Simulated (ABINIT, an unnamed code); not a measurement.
# PbI2 (P-3m1): Bethe-Salpeter spectra with ABINIT, part 3 of 3

Wanted: excitons and ε₂ of PbI2 (P-3m1).

ABINIT 10.8.3 and the unnamed code; PBE and many-body steps on it, plane waves. Known limits of the many-body steps: not at the basis limit; exchange with frozen shells missing; no spin-orbit coupling; coarse k mesh; bindings not settled in the k mesh.

So far. Step 12 (Empty states on the mesh, 3×3×4 mesh, 29 bands): On this mesh the gap is 2.575 eV.

**13. Denser, shifted k mesh (3×3×4)**

This step: Bethe-Salpeter equation on PBE with a scissors shift, plane waves, norm-conserving pseudopotentials.

Contents of run.abi:

```
acell 3*1.0 Angstrom
rprim 
  4.554999999978 0.000000000005 0.000000000000
  -2.277499999993 3.944745714217 0.000000000000
  0.000000000000 0.000000000000 6.977000000000
ntypat 2
znucl 82 53
natom 3
typat 1 2 2
xred 
  0.000000000000 0.000000000000 0.000000000000
  0.333333333333 0.666666666667 0.265000000000
  0.666666666667 0.333333333333 0.735000000000
pp_dirpath "pseudos"
pseudos "Pb.upf, I.upf"
ecut 31
ngkpt 3 3 4
nshiftk 1
shiftk 0.11 0.21 0.31
kptopt 3
chksymbreak 0
istwfk *1
occopt 1
irdwfk 1
optdriver 99
bs_calctype 1
mbpt_sciss 0.508 eV
bs_loband 9
nband 20
bs_exchange_term 1
bs_coulomb_term 21
bs_coupling 0
bs_algorithm 2
bs_freq_mesh 0 9 0.05 eV
zcut 0.15 eV
ecuteps 3
ecutwfn 15.5
inclvkb 2
mdf_epsinf 6.02
irdden 1
bs_haydock_niter 300
bs_haydock_tol -0.02 0
indata_prefix "in"
outdata_prefix "out"
tmpdata_prefix "tmp"
```

Launch:

```
OMP_NUM_THREADS=1 mpirun -n 4 abinit run.abi > log
```

Numbers of over 12 decimals in the logs are rounded to 6 here.

The program printed:

```text
.Version 10.8.3 of ABINIT. v10.8.2 released Aug 2026.

 Symmetries : space group P-3 m 1 (#164); Bravais hP (primitive hexag.)
[... echo of the input left out ...]
== DATASET  1 ==================================================================
-   mpi_nproc: 4, omp_nthreads: 1 (-1 if OMP is not activated)

--- !DatasetInfo
iteration_state: {dtset: 1, }
dimensions: {natom: 3, nkpt: 36, mband: 20, nsppol: 1, nspinor: 1, nspden: 1, mpw: 2479, }
cutoff_energies: {ecut:  15.5, pawecutdg:  -1.0, }
[...]
0.0500   6.5368   0.0048   5.9547   0.0033   6.2002   0.0043
   0.1000   6.5392   0.0095   5.9563   0.0066   6.2023   0.0087
[...]
0.4000   6.5871   0.0390   5.9896   0.0269   6.2459   0.0354
   0.4500   6.6008   0.0441   5.9991   0.0304   6.2583   0.0401

== END DATASET(S) ==============================================================
================================================================================

 -outvars: echo values of variables after computation  --------
           etotal      0.0000000000E+00
            nband          20
             nkpt          36
          spgroup         164
 [... the other variables as echoed above ...]

 Calculation completed.
```

Numbers from this step:

```yaml
direct_gap_of_the_transition_levels: 3.084 eV
transitions_in_the_window: 1296
coulomb_term_of_one_mesh_cell: 0.4112 eV
```

Mean over the three Cartesian directions of q; broadening 0.15 eV; transition window only. Limits: finite bands, cutoff and mesh; exchange with frozen shells missing; no spin-orbit coupling; coarse k mesh; exciton not shown settled in the k mesh. ε₂ against photon energy; read off at these points:

```
photon energy (eV)     BSE  no electron-hole interaction  Kohn-Sham, no shift
             0.000       0                             0                    0
             0.250  0.0219                        0.0167               0.0241
             0.500  0.0450                        0.0341               0.0495
             0.750  0.0706                        0.0528               0.0776
             1.000   0.100                        0.0739                0.110
             1.250   0.137                        0.0984                0.151
             1.500   0.184                         0.128                0.203
             1.750   0.249                         0.166                0.275
             2.000   0.345                         0.215                0.386
             2.250   0.502                         0.285                0.588
             2.500   0.810                         0.393                 1.13
             2.750    1.64                         0.589                 1.91
             3.000    3.51                          1.11                 3.46
             3.250    7.93                          1.88                 7.30
             3.500    14.1                          3.41                 12.3
             3.700    14.9                          5.73                 13.4
             3.750    14.6                          7.06                 14.0
             4.000    12.2                          12.3                 14.9
             4.200    10.2                          13.3                 17.2
             4.250    10.3                          13.9                 17.1
             4.500    8.35                          14.8                 13.2
             4.700    6.42                          17.1                 10.7
             4.750    6.04                          17.1                 9.91
             5.000    4.60                          13.3                 7.38
             5.250    4.14                          10.0                 5.85
             5.500    3.12                          7.46                 3.57
             5.750    2.65                          5.93                 2.52
             6.000    2.59                          3.61                 2.19
             6.250    2.44                          2.54                 1.81
             6.500    2.38                          2.20                 1.55
             6.750    3.03                          1.82                 1.79
             7.000    3.31                          1.55                 1.85
             7.250    3.54                          1.78                 2.90
             7.500    4.55                          1.84                  4.5
             7.750    5.11                          2.85                 4.71
             7.950    5.12                          4.17                 3.81
             8.000    5.07                          4.46                 3.49
             8.250    4.21                          4.72                 3.09
             8.500    4.01                          3.54                 2.84
             8.750    3.60                          3.09                 2.11
             9.000    2.99                          2.87                 1.75
```

**14. First band above the last**

run.abi: that of step 13 with these lines changed.

```diff
@@ -16,6 +16,6 @@
 ecut 31
-ngkpt 3 3 4
+ngkpt 3 3 2
 nshiftk 1
-shiftk 0.11 0.21 0.31
-kptopt 3
+shiftk 0 0 0
+kptopt 1
 chksymbreak 0
@@ -27,17 +27,14 @@
 mbpt_sciss 0.508 eV
-bs_loband 9
-nband 20
+bs_loband 17
+nband 17
 bs_exchange_term 1
-bs_coulomb_term 21
+bs_coulomb_term 11
 bs_coupling 0
-bs_algorithm 2
-bs_freq_mesh 0 9 0.05 eV
+bs_algorithm 1
+bs_freq_mesh 0 6 0.05 eV
 zcut 0.15 eV
-ecuteps 3
+ecuteps 3.6
 ecutwfn 15.5
 inclvkb 2
-mdf_epsinf 6.02
-irdden 1
-bs_haydock_niter 300
-bs_haydock_tol -0.02 0
+irdscr 1
 indata_prefix "in"
```

The program printed:

```text
.Version 10.8.3 of ABINIT. v10.8.2 released Aug 2026.

 Symmetries : space group P-3 m 1 (#164); Bravais hP (primitive hexag.)
================================================================================
 Values of the parameters that define the memory need of the present run
     intxc =       0    ionmov =       0      iscf =       7    lmnmax =       6
     lnmax =       6     mgfft =      48  mpssoang =       3    mqgrid =    3001
     natom =       3  nloc_mem =       1    nspden =       1   nspinor =       1
    nsppol =       1      nsym =      12    n1xccc =    2501    ntypat =       2
    occopt =       1   xclevel =       2
-    mband =          17        mffmem =           1         mkmem =           2
       mpw =        2484          nfft =       49152          nkpt =           6
================================================================================
  Rough estimation (10% accuracy) of disk space for files :
================================================================================

--------------------------------------------------------------------------------
------------- Echo of variables that govern the present computation ------------
--------------------------------------------------------------------------------
 -outvars: echo values of preprocessed input variables --------
            acell      1.8897261259E+00  1.8897261259E+00  1.8897261259E+00 Bohr

     bs_algorithm           1
     bs_freq_mesh      0.00000000E+00  2.20495933E-01  1.83746611E-03 Hartree
        bs_loband          17
      chksymbreak           0
             ecut      1.55000000E+01 Hartree
          ecuteps      3.60000000E+00 Hartree
          ecutwfn      1.55000000E+01 Hartree
-          fftalg         312
           irdscr           1
[...]
Together with 12 symmetry operations and time-reversal symmetry
 yields    18 points in the full Brillouin Zone.

 vcoul_init : cutoff-mode = AUXILIARY_FUNCTION
 q-points for optical limit:   1
     1)      0.000010    0.000020    0.000030
 setmesh: FFT mesh size selected  =    20x   20x   36
          total number of points  =        14400

 ==== Fundamental parameters for the solution of the Bethe-Salpeter equation: ====
 Algorithm: Direct diagonalization.
 Dimension of the v, W matrices,  npweps  = 287
 Cutoff for the wavefunctions,    npwwfn  = 2453
 Number of k-points in the IBZ,   nkibz   = 6
 Highest empty band included,     nband   = 17
 === Spin UP ===
 Number of resonant transitions          0
 Lowest occupied state                   17
 Highest occupied state                  14
 Lowest unoccupied state                 15
 Highest unoccupied state                17
 Minimum frequency [eV]           Emin    =   0.00
 Maximum frequency [eV]           Emax    =   6.00
 Frequency step [eV]              dE      =   0.05
 Lorentzian broadening [eV]       eta     =   0.15
 RPA L0 with KS energies and KS wavefunctions
 Scissors operator energy [eV] =          0.51
 Local fields effects (v term) included
 Excitonic effects (W term) included
 Full W_GG' included
 W is read from an external SCR file
 Resonant-only calculation (Hermitian case)

 Calculating epsilon_Macro(q-->0,w), along the following directions:
 q = (  1.186419  0.000000  0.000000) [r.l.u.]
 q = (  0.000000  1.186419  0.000000) [r.l.u.]
 q = (  0.000000  0.000000  2.098397) [r.l.u.]
 q = (  1.369958 -0.684979  0.000000) [r.l.u.]
 q = (  0.000000  1.186419  0.000000) [r.l.u.]
 q = (  0.000000  0.000000  2.098397) [r.l.u.]
 Number of electrons calculated from density =   27.9889; Expected =   28.0000
 average of density, n =  0.033084
 r_s =    1.9324
 omega_plasma =   17.5453 [eV]

. Writing resonant excitonic Hamiltonian on file out_BSR; file size=   0.00 [Gb].

--- !ERROR
message: |
    Wrong number of transitions: my_hsize= 0

--- !ERROR
message: |
    Wrong number of transitions: my_hsize= 0

--- from the log ---
Wrong number of transitions: my_hsize= 0
```

The run stopped with an error.

The program's words: Wrong number of transitions: my_hsize= 0

The fault put into this input: a window without a filled band.

**15. The runs together**

```
                           run   mesh  transitions  broadening (eV)  direct gap (eV)  lowest state (eV)  binding (eV)  mesh cell's term (eV)  tallest peak (eV)  height
                      excitons  3×3×2          648             0.15            2.729              2.303         0.426                  0.509               3.45    18.5
    triplet (no exchange term)  3×3×2          324             0.15            2.729              2.219         0.510                  0.509                  -       -
           beyond Tamm-Dancoff  3×3×2          324             0.15            2.729              2.300         0.429                  0.509               3.45    17.6
               model screening  3×3×2          648             0.15            2.729                  -             -                  0.518               3.50    16.1
        shifted k mesh (3×3×2)  3×3×2          648             0.15            3.120                  -             -                  0.518               3.40    13.9
denser, shifted k mesh (3×3×4)  3×3×4         1296             0.15            3.084                  -             -                  0.411               3.70    14.9
```

**16. What came out**

```
excitons                       : lowest state 2.303 eV (not settled in the k mesh)
triplet (no exchange term)     : lowest state 2.219 eV (not settled in the k mesh)
beyond Tamm-Dancoff            : lowest state 2.300 eV (not settled in the k mesh)
model screening                : tallest peak 3.5 eV
shifted k mesh (3×3×2)         : tallest peak 3.4 eV
denser, shifted k mesh (3×3×4) : tallest peak 3.7 eV
```

**Reading.** On the 3×3×2 mesh the lowest exciton lies at 2.303 eV, 0.426 eV below the direct gap; one cell of the mesh carries a screened Coulomb term of 0.51 eV by a cubic estimate, rough for this lattice, so this binding is not shown settled. Triplet (no exchange term), against «excitons (3×3×2)»: the lowest state moves by −0.084 eV (keys changed: nband, bs_exchange_term and bs_freq_mesh). Triplets are dark. Beyond Tamm-Dancoff, against «excitons (3×3×2)»: the lowest state stays within 0.01 eV (keys changed: nband, bs_coupling and bs_freq_mesh). Model screening, against «excitons (3×3×2)»: the tallest peak goes from 3.45 eV to 3.50 eV (keys changed: bs_coulomb_term, bs_algorithm, irdscr, mdf_epsinf, irdden, bs_haydock_niter and bs_haydock_tol). Shifted k mesh (3×3×2), against «model screening (3×3×2)»: the tallest peak goes from 3.50 eV to 3.40 eV (keys changed: shiftk, kptopt and ecuteps). Denser, shifted k mesh (3×3×4), against «shifted k mesh (3×3×2)»: the tallest peak goes from 3.40 eV to 3.70 eV (keys changed: ngkpt). For «beyond Tamm-Dancoff» the program prints the energy to 0.01 eV alone, so further digits and smaller shifts mean nothing. A rigid shift treats all transitions alike. In the G0W0 table the openings from the upper filled bands to the empty bands at the same k run from +0.51 to +0.71 eV (median +0.64), where the shift is +0.51 eV, so peaks stand off by such differences. Lines within a few meV of each other can be one level split by numerical noise, or distinct levels. Screening is static and electronic alone, and only transitions inside the band window count. The 3×3×2 mesh is coarse for this cell, which bears on the long-range parts of exchange and screening. Where an edge is built on 6p states of lead, bismuth or thallium, scalar-relativistic gaps usually stand too wide, by a few tenths to over one eV. The norm-conserving file of at least one element keeps a d shell over frozen s and p shells of the same row. Exchange with those shells is missing from the self-energy, an error of 0.3 to 0.9 eV in cases checked, whose sign depends on which edge lies on those atoms. The many-body steps are scalar-relativistic: spin-orbit coupling is not in them.

[Paths, hosts, dates, memory and timing lines, banners, echoed tables and standing remarks are left out of the program output.]

[Logs are printed without paths, hosts, clocks, repeated set-up lines and the standing remarks that a program may print on its own settings, such as how far it seeks lower states.]

[Runs of the session that timed out or met a known fault of the program may be left out.]

[Hosts, paths, dates, database ids (printed as entryN), source tags and the programs' standing remarks are cut or masked in the printed files.]

[G0W0 gaps are taken among the corrected bands and points alone; a level outside them can change the order at an edge.]

[Where the unnamed code stands beside ABINIT at settings called matched, ABINIT's density can come from a denser mesh and the files from another edition; pairs whose starting gaps differed by over 0.03 eV were left out, so agreement reads better than it is.]
